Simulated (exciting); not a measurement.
**Zn K-edge absorption of ZnSe (Stilleite), all-electron BSE**

Wanted: the near-edge spectrum and the bound core excitons at the Zn K edge of ZnSe (Stilleite).

Program: exciting sodium. Level of theory: X-ray absorption, core-level Bethe-Salpeter equation, exchange and statically screened direct term, Tamm-Dancoff, all-electron LAPW+lo PBE. Results are calculated unless marked as measured.

Report form: the programs' logs are mostly left out.

### 1. The structure

It takes space group F-43m (No. 216, cubic). Conventional cell: a = 5.668 Å, b = 5.668 Å, c = 5.668 Å, α = 90.00°, β = 90.00°, γ = 90.00°. Se has 4 Zn at 2.45 Å nearest. Nearest to Zn lie 4 Se at 2.45 Å. Farther neighbours and most contacts between anions are not listed.

Coordinates:

```
Se Zn
1.0
     0.00000    2.83380    2.83380
     2.83380    0.00000    2.83380
     2.83380    2.83380    0.00000
Se Zn
1 1
Direct
  0.75000 0.75000 0.75000
  0.00000 0.00000 0.00000
```

Differences between curves are given as r.m.s. difference over r.m.s. height.

### 2. The self-consistent potential

The species files are the program's own, with muffin-tin radii set in the input.

input.xml reads:

```
<input>
  <title>ZnSe</title>
  <structure speciespath="." autormt="false" epslat="1.0e-5">
    <crystal>
      <basevect>0.0000000000 5.3551058910 5.3551058910</basevect>
      <basevect>5.3551058910 0.0000000000 5.3551058910</basevect>
      <basevect>5.3551058910 5.3551058910 0.0000000000</basevect>
    </crystal>
    <species speciesfile="Se.xml" rmt="2.259">
      <atom coord="0.7500000000 0.7500000000 0.7500000000"/>
    </species>
    <species speciesfile="Zn.xml" rmt="2.240">
      <atom coord="0.0000000000 0.0000000000 0.0000000000"/>
    </species>
  </structure>
  <groundstate do="fromscratch" xctype="GGA_PBE" ngridk="4 4 4" rgkmax="7" gmaxvr="14" nempty="8" swidth="0.001" maxscl="100" epsengy="1e-5"/>
</input>
```

The run is started by

```console
> OMP_NUM_THREADS=1 mpirun -n 2 exciting
```

The job ended after 15 s (2 MPI ranks of Arm Neoverse V2, shared host).

The mesh shows a gap of 1.26 eV. Core levels (Dirac, from the valence top):

| atom | level | energy (eV) |
| --- | --- | --- |
| Se | 2s1/2 | -1600.1 |
| Se | 2p1/2 | -1434.8 |
| Se | 2p3/2 | -1393.0 |
| Se | 3s1/2 | -207.1 |
| Se | 3p1/2 | -150.6 |
| Se | 3p3/2 | -144.7 |
| Zn | 2s1/2 | -1154.0 |
| Zn | 2p1/2 | -1015.8 |
| Zn | 2p3/2 | -991.9 |
| Zn | 3s1/2 | -125.2 |

### 3. A richer basis for the empty states

Each species file gets more local orbitals, built from u and its energy derivative at 0.15 Ha and u at 0.9 Ha.

input.xml is that of step 2.

SPECIES.xml, added lines reads:

```
<lo l="L">  <!-- L = 0, 1, 2 -->
  <wf matchingOrder="0" trialEnergy="0.1500" searchE="false"/>
  <wf matchingOrder="1" trialEnergy="0.1500" searchE="false"/>
  <wf matchingOrder="0" trialEnergy="0.9000" searchE="false"/>
</lo>
```

The run is started by

```console
> OMP_NUM_THREADS=1 mpirun -n 2 exciting
```

Wall time 14 s (2 MPI ranks).

Against the first ground state the total energy moves by -9 meV an atom and the gap by 0.00 eV.

### 4. Screening, kernels and BSE for Zn atom 2

The absorber has 4 Se at 2.45 Å (tetrahedral, site symmetry -43m).

Edit input.xml of step 3 so:

```diff
@@ -15,3 +15,20 @@
   </structure>
-  <groundstate do="fromscratch" xctype="GGA_PBE" ngridk="4 4 4" rgkmax="7" gmaxvr="14" nempty="8" swidth="0.001" maxscl="100" epsengy="1e-5"/>
+  <groundstate do="skip" xctype="GGA_PBE" ngridk="4 4 4" rgkmax="7" gmaxvr="14" nempty="8" swidth="0.001" maxscl="100" epsengy="1e-5"/>
+  <xs xstype="BSE" ngridk="5 5 5" ngridq="5 5 5" vkloff="0.097 0.273 0.493" rgkmax="7" nempty="22" gqmax="3" lmaxapwwf="5" lmaxemat="2" broad="0.03050" tevout="true">
+    <energywindow intv="349.436 351.053" points="439"/>
+    <screening screentype="full" nempty="40"/>
+    <BSE xas="true" xasspecies="2" xasatom="1" xasedge="K" bsetype="singlet" nstlxas="1 18"/>
+    <qpointset>
+      <qpoint>0 0 0</qpoint>
+    </qpointset>
+    <plan>
+      <doonly task="xsgeneigvec"/>
+      <doonly task="writepmatxs"/>
+      <doonly task="scrgeneigvec"/>
+      <doonly task="scrwritepmat"/>
+      <doonly task="screen"/>
+      <doonly task="scrcoulint"/>
+      <doonly task="exccoulint"/>
+    </plan>
+  </xs>
 </input>
```

input.xml for the last start (plan only) reads:

```
  <plan>
    <doonly task="bse"/>
  </plan>
```

The run is started by

```console
> OMP_NUM_THREADS=1 mpirun -n 2 exciting
> OMP_NUM_THREADS=2 exciting
```

Run time: 27 min. Hardware: 2 MPI ranks.

Wall time by task: xsgeneigvec 4.8 s, writepmatxs 13 s, scrgeneigvec 3.7 s, scrwritepmat 2 s, screen 3.8 min, scrcoulint 9.8 min, exccoulint 12 min, bse 70 s.

The Zn K spectrum of Zn atom 2 (energy from the Kohn–Sham onset, core level to the lowest empty state found on the meshes used, 9520.64 eV; the ground-state mesh sets it, and the shifted mesh has its lowest transition 0.68 eV above it; Im ε scaled to the maximum of the singlet run; cut below the end of the band set):

| E (eV) | Im ε |
| --- | --- |
| -5.5 | 0.03 |
| -5.0 | 0.03 |
| -4.5 | 0.03 |
| -4.0 | 0.04 |
| -3.5 | 0.04 |
| -3.0 | 0.05 |
| -2.5 | 0.06 |
| -2.0 | 0.07 |
| -1.5 | 0.08 |
| -1.0 | 0.11 |
| -0.5 | 0.14 |
| 0.0 | 0.21 |
| 0.5 | 0.32 |
| 1.0 | 0.51 |
| 1.5 | 0.69 |
| 2.0 | 0.75 |
| 2.5 | 0.76 |
| 3.0 | 0.84 |
| 3.5 | 0.96 |
| 4.0 | 1.00 |
| 4.5 | 0.94 |
| 5.0 | 0.85 |
| 5.5 | 0.74 |
| 6.0 | 0.65 |
| 6.5 | 0.61 |
| 7.0 | 0.59 |
| 7.5 | 0.58 |
| 8.0 | 0.58 |
| 8.5 | 0.58 |
| 9.0 | 0.56 |
| 9.5 | 0.54 |
| 10.0 | 0.54 |
| 10.5 | 0.59 |
| 11.0 | 0.65 |
| 11.5 | 0.71 |
| 12.0 | 0.74 |
| 12.5 | 0.70 |
| 13.0 | 0.62 |
| 13.5 | 0.54 |
| 14.0 | 0.49 |
| 14.5 | 0.45 |
| 15.0 | 0.44 |
| 15.5 | 0.44 |
| 16.0 | 0.46 |
| 16.5 | 0.47 |
| 17.0 | 0.47 |
| 17.5 | 0.45 |
| 18.0 | 0.43 |
| 18.5 | 0.42 |
| 19.0 | 0.40 |
| 19.5 | 0.38 |
| 20.0 | 0.37 |

Maxima (height): 3.9 eV (1.00), 12.0 eV (0.74) and 16.7 eV (0.47).

The Hamiltonian has 4500 rows. The lowest groups of eigenvalues and the brightest ones, on the scale above (the program counts from the shifted mesh's onset, 0.68 eV higher). Core spinors bring spin-forbidden partners, so dark means forbidden by spin or by symmetry, and the shifted mesh splits states that symmetry would keep together:

| energy (eV) | states within 10 meV | relative strength |
| --- | --- | --- |
| 0.295 | 2 | 0.0096 |
| 0.611 | 2 | 0.0037 |
| 0.887 | 2 | 0.036 |
| 1.076 | 2 | 0.24 |
| 1.139 | 2 | 0.12 |
| 1.231 | 2 | 0.41 |
| 1.307 | 2 | 0.45 |
| 1.567 | 2 | 0.59 |
| 1.633 | 2 | 0.57 |
| 3.677 | 2 | 1.00 |
| 3.747 | 4 | 0.66 |
| 3.796 | 2 | 0.39 |

### 5. Independent particles

Edit input.xml of step 4 so:

```diff
@@ -19,3 +19,3 @@
     <screening screentype="full" nempty="40"/>
-    <BSE xas="true" xasspecies="2" xasatom="1" xasedge="K" bsetype="singlet" nstlxas="1 18"/>
+    <BSE xas="true" xasspecies="2" xasatom="1" xasedge="K" bsetype="IP" nstlxas="1 18"/>
     <qpointset>
@@ -24,9 +24,3 @@
     <plan>
-      <doonly task="xsgeneigvec"/>
-      <doonly task="writepmatxs"/>
-      <doonly task="scrgeneigvec"/>
-      <doonly task="scrwritepmat"/>
-      <doonly task="screen"/>
-      <doonly task="scrcoulint"/>
-      <doonly task="exccoulint"/>
+      <doonly task="bse"/>
     </plan>
```

The run is started by

```console
> OMP_NUM_THREADS=2 exciting
```

It took 1.5 s on 2 threads.

Maxima (height): 5.6 eV (0.83), 13.1 eV (0.82) and 17.5 eV (0.57). Against the singlet run the r.m.s. difference is 38 %. Moving the earlier curve by +2.0 eV leaves 18 %. The highest maximum lies at 5.6 eV (0.83), against 3.9 eV (1.00).

### 6. Exchange alone

Edit input.xml of step 5 so:

```diff
@@ -19,3 +19,3 @@
     <screening screentype="full" nempty="40"/>
-    <BSE xas="true" xasspecies="2" xasatom="1" xasedge="K" bsetype="IP" nstlxas="1 18"/>
+    <BSE xas="true" xasspecies="2" xasatom="1" xasedge="K" bsetype="RPA" nstlxas="1 18"/>
     <qpointset>
```

The run is started by

```console
> OMP_NUM_THREADS=2 exciting
```

Run time: 70 s. Hardware: 2 threads.

Maxima (height): 5.6 eV (0.83), 13.1 eV (0.82) and 17.5 eV (0.57). The spectrum is that of the independent-particle run within 1 %.

### 7. A changed run

In this try the input is made faulty on purpose, to show what that does.

Edit input.xml of step 6 so:

```diff
@@ -16,6 +16,6 @@
   <groundstate do="skip" xctype="GGA_PBE" ngridk="4 4 4" rgkmax="7" gmaxvr="14" nempty="8" swidth="0.001" maxscl="100" epsengy="1e-5"/>
-  <xs xstype="BSE" ngridk="5 5 5" ngridq="5 5 5" vkloff="0.097 0.273 0.493" rgkmax="7" nempty="22" gqmax="3" lmaxapwwf="5" lmaxemat="2" broad="0.03050" tevout="true">
+  <xs xstype="BSE" ngridk="5 5 5" ngridq="5 5 5" vkloff="0.097 0.273 0.493" rgkmax="7" nempty="5" gqmax="3" lmaxapwwf="5" lmaxemat="2" broad="0.03050" tevout="true">
     <energywindow intv="349.436 351.053" points="439"/>
     <screening screentype="full" nempty="40"/>
-    <BSE xas="true" xasspecies="2" xasatom="1" xasedge="K" bsetype="RPA" nstlxas="1 18"/>
+    <BSE xas="true" xasspecies="2" xasatom="1" xasedge="K" bsetype="singlet" nstlxas="1 1"/>
     <qpointset>
@@ -24,3 +24,5 @@
     <plan>
-      <doonly task="bse"/>
+      <doonly task="writepmatxs"/>
+      <doonly task="scrcoulint"/>
+      <doonly task="exccoulint"/>
     </plan>
```

input.xml for the last start (plan only) reads:

```
  <plan>
    <doonly task="bse"/>
  </plan>
```

The run is started by

```console
> OMP_NUM_THREADS=1 mpirun -n 2 exciting
> OMP_NUM_THREADS=2 exciting
```

Elapsed: 3.6 min, on 2 MPI ranks.

The input has a fault: far too few conduction bands in the BSE. Against the singlet run the r.m.s. difference is 96 %. The highest maximum lies at 1.8 eV (0.16), against 3.9 eV (1.00). The first bright state moves from 1.08 to 0.94 eV. Transitions to the missing bands are absent and can't mix into the lines that are left.

| E (eV) | first run | this run |
| --- | --- | --- |
| -5.0 | 0.03 | 0.00 |
| -4.0 | 0.04 | 0.00 |
| -3.0 | 0.05 | 0.01 |
| -2.0 | 0.07 | 0.01 |
| -1.0 | 0.11 | 0.02 |
| 0.0 | 0.21 | 0.04 |
| 1.0 | 0.51 | 0.10 |
| 2.0 | 0.75 | 0.15 |
| 3.0 | 0.84 | 0.08 |
| 4.0 | 1.00 | 0.03 |
| 5.0 | 0.85 | 0.01 |
| 6.0 | 0.65 | 0.01 |
| 7.0 | 0.59 | 0.01 |
| 8.0 | 0.58 | 0.00 |
| 9.0 | 0.56 | 0.00 |
| 10.0 | 0.54 | 0.00 |
| 11.0 | 0.65 | 0.00 |
| 12.0 | 0.74 | 0.00 |
| 13.0 | 0.62 | 0.00 |
| 14.0 | 0.49 | 0.00 |
| 15.0 | 0.44 | 0.00 |
| 16.0 | 0.46 | 0.00 |
| 17.0 | 0.47 | 0.00 |
| 18.0 | 0.43 | 0.00 |
| 19.0 | 0.40 | 0.00 |
| 20.0 | 0.37 | 0.00 |

### 8. From independent particles to the full kernel

| level | curve passes 0.15 (eV) | highest maximum (eV) | its height |
| --- | --- | --- | --- |
| IP | 1.3 | 5.6 | 0.83 |
| RPA | 1.3 | 5.6 | 0.83 |
| singlet | -0.4 | 3.9 | 1.00 |

| E (eV) | IP | RPA | singlet |
| --- | --- | --- | --- |
| -5.0 | 0.02 | 0.02 | 0.03 |
| -4.0 | 0.02 | 0.02 | 0.04 |
| -3.0 | 0.03 | 0.03 | 0.05 |
| -2.0 | 0.03 | 0.03 | 0.07 |
| -1.0 | 0.05 | 0.05 | 0.11 |
| 0.0 | 0.07 | 0.07 | 0.21 |
| 1.0 | 0.12 | 0.12 | 0.51 |
| 2.0 | 0.24 | 0.24 | 0.75 |
| 3.0 | 0.36 | 0.36 | 0.84 |
| 4.0 | 0.51 | 0.51 | 1.00 |
| 5.0 | 0.75 | 0.75 | 0.85 |
| 6.0 | 0.80 | 0.80 | 0.65 |
| 7.0 | 0.67 | 0.67 | 0.59 |
| 8.0 | 0.62 | 0.62 | 0.58 |
| 9.0 | 0.62 | 0.62 | 0.56 |
| 10.0 | 0.57 | 0.57 | 0.54 |
| 11.0 | 0.54 | 0.54 | 0.65 |
| 12.0 | 0.65 | 0.65 | 0.74 |
| 13.0 | 0.81 | 0.81 | 0.62 |
| 14.0 | 0.71 | 0.71 | 0.49 |
| 15.0 | 0.57 | 0.57 | 0.44 |
| 16.0 | 0.54 | 0.54 | 0.46 |
| 17.0 | 0.57 | 0.57 | 0.47 |
| 18.0 | 0.56 | 0.56 | 0.43 |
| 19.0 | 0.53 | 0.53 | 0.40 |
| 20.0 | 0.49 | 0.49 | 0.37 |

### 9. Results

| Quantity | Value |
| --- | --- |
| absorber and edge | Zn K, atom 2 |
| surroundings | 4 Se at 2.45 Å (tetrahedral, site symmetry -43m) |
| first bright state | 1.08 eV from the Kohn–Sham onset, on this mesh |
| highest maximum | 3.9 eV |
| cost of the BSE run | 27 min on 2 MPI ranks of Arm Neoverse V2, shared host; the last task ran on as many threads |

Is a core exciton bound? No bright one: the first bright state (over 5 % of the brightest) lies at 1.08 eV from the Kohn–Sham onset and at 0.39 eV from the lowest bare transition of its own mesh; weaker or dark states reach down to 0.29 eV. Exchange alone changes the independent-particle spectrum by 0.0 % r.m.s. With 125 k points the binding energies are rough. The kernel cutoff is low for a compact core orbital, so the effect of exchange is a lower bound. The zero comes from the unshifted 4×4×4 ground-state mesh; it is exact only where the band minimum lies on that mesh. The Kohn–Sham onset, 9521 eV, is no photon energy (tabulated edge of the element: 9659 eV): the scale needs a rigid shift. No quasiparticle correction widens the gap or stretches the bands. Vibrations and energy-dependent lifetimes are left out. The structure is a published determination, not relaxed.

[Logs are printed without paths, hosts, clocks, repeated set-up lines and the standing remarks that a program may print on its own settings, such as how far it seeks lower states.]

[Hosts, paths, dates, database ids (printed as entryN), source tags and the programs' standing remarks are cut or masked in the printed files.]
